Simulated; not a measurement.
**Ta3FeS6: which magnetic order is lowest**

Aim: find out whether Ta3FeS6 carries moments, and which collinear order costs least.

Calculated with an electronic-structure code; PBEsol with U = 4.5 eV on Fe d; plane-wave spin-polarised DFT, collinear, default PAW files, self-consistent single point.

This is a report of a sequence of runs, with most program output left out.

In doubt: warnings of the run leave room for a lower electronic state (step 2), so energies may not be the lowest and differences between runs may mislead.

### 1. The structure

It takes space group P6_322 (No. 182, hexagonal). The conventional cell has a = 5.744 Å, b = 5.744 Å, c = 11.851 Å, α = 90.00°, β = 90.00°, γ = 120.00°. Nearest to Ta lie 6 S at 2.48 Å. Nearest to Ta lie 6 S at 2.45 to 2.49 Å. Fe has 6 S at 2.35 Å nearest. S has 1 Fe at 2.35 Å and 3 Ta at 2.45 to 2.49 Å nearest. Farther neighbours and most contacts between anions are not listed.

### 2. Run 1 (ferro ++)

A self-consistent run from these starting moments shows which magnetic state they lead to.

All moments start parallel, the simplest order.

Input file input.yaml:

```yaml
crystal:
  lattice:
    - [5.7443696902, 0.0, 0.0]
    - [-2.8721848451, 4.9747700804, 0.0]
    - [0.0, 0.0, 11.85113972]
  atoms:
    - { symbol: Ta, position: [0.0, 0.0, 0.0] }
    - { symbol: Ta, position: [0.0, 0.0, 0.5] }
    - { symbol: Ta, position: [0.66666667, 0.33333333, 0.00470657] }
    - { symbol: Ta, position: [0.33333333, 0.66666667, 0.99529343] }
    - { symbol: Ta, position: [0.33333333, 0.66666667, 0.50470657] }
    - { symbol: Ta, position: [0.66666667, 0.33333333, 0.49529343] }
    - { symbol: Fe, position: [0.66666667, 0.33333333, 0.75], spin: 4.0 }
    - { symbol: Fe, position: [0.33333333, 0.66666667, 0.25], spin: 4.0 }
    - { symbol: S, position: [0.33651063, 0.00511828, 0.6321773] }
    - { symbol: S, position: [0.99488172, 0.33139235, 0.6321773] }
    - { symbol: S, position: [0.66860765, 0.66348937, 0.6321773] }
    - { symbol: S, position: [0.33139235, 0.99488172, 0.3678227] }
    - { symbol: S, position: [0.66348937, 0.66860765, 0.3678227] }
    - { symbol: S, position: [0.00511828, 0.33651063, 0.3678227] }
    - { symbol: S, position: [0.66348937, 0.99488172, 0.1321773] }
    - { symbol: S, position: [0.00511828, 0.66860765, 0.1321773] }
    - { symbol: S, position: [0.33139235, 0.33651063, 0.1321773] }
    - { symbol: S, position: [0.66860765, 0.00511828, 0.8678227] }
    - { symbol: S, position: [0.33651063, 0.33139235, 0.8678227] }
    - { symbol: S, position: [0.99488172, 0.66348937, 0.8678227] }
magnetization:
  spin_polarized: true
kpoints:
  mp_grid: { grid: [6, 6, 2] }
hamiltonian:
  xc: pbesol
  hubbard: { sites: [{ species: Fe, l: d, u_eff: 4.5 }] }
scf:
  occupations: { method: fermi_dirac, width: 0.1 }
checkpoint:
  write: ground.run
  compress: false
  write_wavefunctions: false
  write_every: 100000
```

The run is started by

```sh
dft run input.yaml --threads 32 --pin off --max-ram 92160MiB --backend cuda --events-out ev --progress --plain --runs-dir out --max-vram 78GiB
```

Run time: 32 s. Hardware: 1 × NVIDIA GB200 with 32 threads of Arm Neoverse V2, shared host; peak memory 4 GiB.

Site moment by atom:

```tsv
atom	site moment (μB)
Ta1	0.00
Ta2	0.00
Ta3	-0.02
Ta4	-0.02
Ta5	-0.02
Ta6	-0.02
Fe7	3.16
Fe8	3.16
S9	0.03
S10	0.03
S11	0.03
S12	0.03
S13	0.03
S14	0.03
S15	0.03
S16	0.03
S17	0.03
S18	0.03
S19	0.03
S20	0.03
```

The run ends ferromagnetic, with moments up to 3.16 μB.

### 3. Order 2, typed as antiferro q=(0,1/2,0) +−+−

Wavevectors q are in fractions of the reciprocal vectors of the first cell as typed.

Now an order with opposed moments, at the same cutoff and smearing.

To compare like with like, the orbital state of the lowest run so far is carried over.

This order needs a doubled cell of 40 atoms.

Input file input.yaml:

```yaml
crystal:
  lattice:
    - [5.7443696902, 0.0, 0.0]
    - [-5.7443696902, 9.9495401608, 0.0]
    - [0.0, 0.0, 11.85113972]
  atoms:
    - { symbol: Ta, position: [0.0, 0.0, 0.0] }
    - { symbol: Ta, position: [0.0, 0.5, 0.0] }
    - { symbol: Ta, position: [0.0, 0.0, 0.5] }
    - { symbol: Ta, position: [0.0, 0.5, 0.5] }
    - { symbol: Ta, position: [0.66666667, 0.166666665, 0.00470657] }
    - { symbol: Ta, position: [0.66666667, 0.666666665, 0.00470657] }
    - { symbol: Ta, position: [0.33333333, 0.333333335, 0.99529343] }
    - { symbol: Ta, position: [0.33333333, 0.833333335, 0.99529343] }
[... 28 atom lines left out ...]
    - { symbol: S, position: [0.33651063, 0.165696175, 0.8678227] }
    - { symbol: S, position: [0.33651063, 0.665696175, 0.8678227] }
    - { symbol: S, position: [0.99488172, 0.331744685, 0.8678227] }
    - { symbol: S, position: [0.99488172, 0.831744685, 0.8678227] }
magnetization:
  spin_polarized: true
kpoints:
  mp_grid: { grid: [6, 3, 2] }
hamiltonian:
  xc: pbesol
  hubbard:
    occupation_matrices:
      a6_more:
        matrix:
          - [0.9853, 0.0007, -0.0012, 0.0005, 0.0008]
          - [0.0007, 0.9725, -0.0008, -0.0071, -0.0029]
          - [-0.0012, -0.0008, 0.9734, 0.0029, 0.0104]
          - [0.0005, -0.0071, 0.0029, 0.9802, 0.0008]
          - [0.0008, -0.0029, 0.0104, 0.0008, 0.9811]
      a6_less:
        matrix:
          - [0.1888, 0.0097, -0.0168, 0.0048, 0.0085]
          - [0.0097, 0.3952, 0.1347, -0.2388, 0.1771]
          - [-0.0168, 0.1347, 0.2399, -0.1771, 0.0345]
          - [0.0048, -0.2388, -0.1771, 0.5543, -0.2732]
          - [0.0085, 0.1771, 0.0345, -0.2732, 0.2393]
      a7_more:
        matrix:
          - [0.9853, -0.0007, 0.0012, 0.0005, 0.0008]
          - [-0.0007, 0.9725, -0.0008, 0.0071, 0.0029]
          - [0.0012, -0.0008, 0.9734, -0.0029, -0.0104]
          - [0.0005, 0.0071, -0.0029, 0.9802, 0.0008]
          - [0.0008, 0.0029, -0.0104, 0.0008, 0.9811]
      a7_less:
        matrix:
          - [0.1888, -0.0097, 0.0168, 0.0049, 0.0084]
          - [-0.0097, 0.3954, 0.1346, 0.2389, -0.177]
          - [0.0168, 0.1346, 0.2397, 0.177, -0.0343]
          - [0.0049, 0.2389, 0.177, 0.5546, -0.273]
          - [0.0084, -0.177, -0.0343, -0.273, 0.2389]
    sites:
      - { site: 12, l: d, u_eff: 4.5, starting_ns: [{ spin: up, occupation_matrix: a6_more }, { spin: down, occupation_matrix: a6_less }] }
      - { site: 13, l: d, u_eff: 4.5, starting_ns: [{ spin: up, occupation_matrix: a6_less }, { spin: down, occupation_matrix: a6_more }] }
      - { site: 14, l: d, u_eff: 4.5, starting_ns: [{ spin: up, occupation_matrix: a7_more }, { spin: down, occupation_matrix: a7_less }] }
      - { site: 15, l: d, u_eff: 4.5, starting_ns: [{ spin: up, occupation_matrix: a7_less }, { spin: down, occupation_matrix: a7_more }] }
scf:
  occupations: { method: fermi_dirac, width: 0.1 }
  lower_state_search: "off"
checkpoint:
  write: ground.run
  compress: false
  write_wavefunctions: false
  write_every: 100000
```

Elapsed: 6.3 s, on 1 × NVIDIA GB200 with 32 threads; peak memory 2.3 GiB.

Site moment by element, in μB:

```tsv
element	atoms	mean	spread (r.m.s.)	least	largest
Ta	12	0.00	0.01	-0.02	0.02
Fe	4	0.00	3.16	-3.16	3.16
S	24	0.00	0.03	-0.03	0.03
```

The atoms farthest from the mean of their element:

```tsv
atom	x, y, z (Å)	site moment (μB)
Fe13	2.87, 1.66, 8.89	3.16
Fe14	0.00, 6.63, 8.89	-3.16
Fe15	0.00, 3.32, 2.96	3.16
Fe16	-2.87, 8.29, 2.96	-3.16
S17	1.92, 0.03, 7.49	0.03
S18	-0.95, 5.00, 7.49	-0.03
S30	-1.92, 9.92, 1.57	-0.03
S29	0.95, 4.95, 1.57	0.03
```

The run ends antiferromagnetic, with moments up to 3.16 μB, 0.642 meV an atom below the first run in free energy.

### 4. Run 3 (ferro ++)

The density is converged from the given moments; the state reached depends on that start.

The same order again, its shells started from the orbital state of the lowest run.

Input file input.yaml:

```yaml
crystal:
  lattice:
    - [5.7443696902, 0.0, 0.0]
    - [-2.8721848451, 4.9747700804, 0.0]
    - [0.0, 0.0, 11.85113972]
  atoms:
    - { symbol: Ta, position: [0.0, 0.0, 0.0] }
    - { symbol: Ta, position: [0.0, 0.0, 0.5] }
    - { symbol: Ta, position: [0.66666667, 0.33333333, 0.00470657] }
    - { symbol: Ta, position: [0.33333333, 0.66666667, 0.99529343] }
    - { symbol: Ta, position: [0.33333333, 0.66666667, 0.50470657] }
    - { symbol: Ta, position: [0.66666667, 0.33333333, 0.49529343] }
    - { symbol: Fe, position: [0.66666667, 0.33333333, 0.75], spin: 4.0 }
    - { symbol: Fe, position: [0.33333333, 0.66666667, 0.25], spin: 4.0 }
    - { symbol: S, position: [0.33651063, 0.00511828, 0.6321773] }
    - { symbol: S, position: [0.99488172, 0.33139235, 0.6321773] }
    - { symbol: S, position: [0.66860765, 0.66348937, 0.6321773] }
    - { symbol: S, position: [0.33139235, 0.99488172, 0.3678227] }
    - { symbol: S, position: [0.66348937, 0.66860765, 0.3678227] }
    - { symbol: S, position: [0.00511828, 0.33651063, 0.3678227] }
    - { symbol: S, position: [0.66348937, 0.99488172, 0.1321773] }
    - { symbol: S, position: [0.00511828, 0.66860765, 0.1321773] }
    - { symbol: S, position: [0.33139235, 0.33651063, 0.1321773] }
    - { symbol: S, position: [0.66860765, 0.00511828, 0.8678227] }
    - { symbol: S, position: [0.33651063, 0.33139235, 0.8678227] }
    - { symbol: S, position: [0.99488172, 0.66348937, 0.8678227] }
magnetization:
  spin_polarized: true
kpoints:
  mp_grid: { grid: [6, 6, 2] }
hamiltonian:
  xc: pbesol
  hubbard:
    occupation_matrices:
      a6_more:
        matrix:
          - [0.9861, 0.0008, -0.0012, 0.0005, 0.0008]
          - [0.0008, 0.9719, -0.0009, -0.0075, -0.0028]
          - [-0.0012, -0.0009, 0.9731, 0.0029, 0.0106]
          - [0.0005, -0.0075, 0.0029, 0.98, 0.0008]
          - [0.0008, -0.0028, 0.0106, 0.0008, 0.9809]
      a6_less:
        matrix:
          - [0.1885, 0.0089, -0.0166, 0.0051, 0.0089]
          - [0.0089, 0.3945, 0.1349, -0.2374, 0.1761]
          - [-0.0166, 0.1349, 0.2412, -0.178, 0.0337]
          - [0.0051, -0.2374, -0.178, 0.5549, -0.2732]
          - [0.0089, 0.1761, 0.0337, -0.2732, 0.2403]
      a7_more:
        matrix:
          - [0.9861, -0.0008, 0.0012, 0.0005, 0.0008]
          - [-0.0008, 0.9719, -0.0009, 0.0075, 0.0028]
          - [0.0012, -0.0009, 0.9731, -0.0029, -0.0106]
          - [0.0005, 0.0075, -0.0029, 0.98, 0.0008]
          - [0.0008, 0.0028, -0.0106, 0.0008, 0.9809]
      a7_less:
        matrix:
          - [0.1885, -0.0089, 0.0166, 0.0051, 0.0089]
          - [-0.0089, 0.3946, 0.1349, 0.2376, -0.176]
          - [0.0166, 0.1349, 0.2411, 0.178, -0.0336]
          - [0.0051, 0.2376, 0.178, 0.5551, -0.2731]
          - [0.0089, -0.176, -0.0336, -0.2731, 0.2401]
    sites:
      - { site: 6, l: d, u_eff: 4.5, starting_ns: [{ spin: up, occupation_matrix: a6_more }, { spin: down, occupation_matrix: a6_less }] }
      - { site: 7, l: d, u_eff: 4.5, starting_ns: [{ spin: up, occupation_matrix: a7_more }, { spin: down, occupation_matrix: a7_less }] }
scf:
  occupations: { method: fermi_dirac, width: 0.1 }
  lower_state_search: "off"
checkpoint:
  write: ground.run
  compress: false
  write_wavefunctions: false
  write_every: 100000
```

It took 4.9 s on 1 × NVIDIA GB200 with 32 threads; peak memory 1.5 GiB; 44 s of CPU time.

Site moment by atom:

```tsv
atom	site moment (μB)
Ta1	0.00
Ta2	0.00
Ta3	-0.02
Ta4	-0.02
Ta5	-0.02
Ta6	-0.02
Fe7	3.16
Fe8	3.16
S9	0.03
S10	0.03
S11	0.03
S12	0.03
S13	0.03
S14	0.03
S15	0.03
S16	0.03
S17	0.03
S18	0.03
S19	0.03
S20	0.03
```

The run ends ferromagnetic, with moments up to 3.16 μB.

It ends on the same state as the earlier run of this order.

### 5. The states side by side

Lowest of the starts tried; no proof of the ground state. Ranking, by row:

```tsv
typed order	final state	order kept	energy over the lowest (meV an atom)	energy (meV a magnetic atom)	largest moment (μB)	net moment (μB a cell)	atoms
antiferro q=(0,1/2,0) +-+-	antiferromagnetic	yes	0	0	3.159	0	40
ferro ++	ferromagnetic	yes	0.642	6.424	3.161	6.901	20
```

### 6. What came out

| Item | Value |
| --- | --- |
| lowest state found | antiferromagnetic (typed antiferro q=(0,1/2,0) +−+−) |
| largest site moment in that state | 3.16 μB |
| net moment a cell in that state | 0 μB |
| next state | ferromagnetic, 6.42 meV a magnetic atom higher |

Of the runs that finished, the antiferromagnetic state from the start «antiferro q=(0,1/2,0) +−+−» lies lowest, with moments up to 3.16 μB, 6.4 meV a magnetic atom below the next, a ferromagnetic state. The moments on Fe change by no more than 1 % between the orders, so they keep their size. A coupling run on the lowest state with moments reads a negative rotation (-16 meV a cell at q = (-0.50, 0.00, 0.00) of its cell, a point of a coarse mesh), so another order, collinear or not, may lie lower; for orders in the ranking the self-consistent energies outweigh this reading. These are free energies at a smearing of 0.1 eV; extrapolated to zero width the step to the next state is 2.75 meV a magnetic atom.

To bear in mind: Only free energies at a smearing of 0.1 eV are compared; with states at the Fermi level the differences shift at zero width. Only 2 distinct end states were reached, which is no proof of the ground state: further patterns and wavevectors are not in the ranking. The cell is a computed entry of a database, at its computed volume; whether it is the phase that this substance takes at low temperature was not checked, so the results belong to this structure alone. The program's own search for lower states was off in the run that this rests on. This state has no gap, for one spin at least. Whether the real crystal is a metal was not checked: correlation or a distortion that this level or cell lacks can open a gap in such compounds, and a U can create order in a metal.

[Logs and program files are shortened in this print: banners, set-up blocks, solver, clock and traceback lines can be left out without a mark of their own.]

[Logs are printed without paths, hosts, clocks, repeated set-up lines and the standing remarks that a program may print on its own settings, such as how far it seeks lower states.]

[Hosts, paths, dates, database ids (printed as entryN), source tags and the programs' standing remarks are cut or masked in the printed files.]

[Where a cell is said to come from a database of computed structures, the database is the Materials Project.]
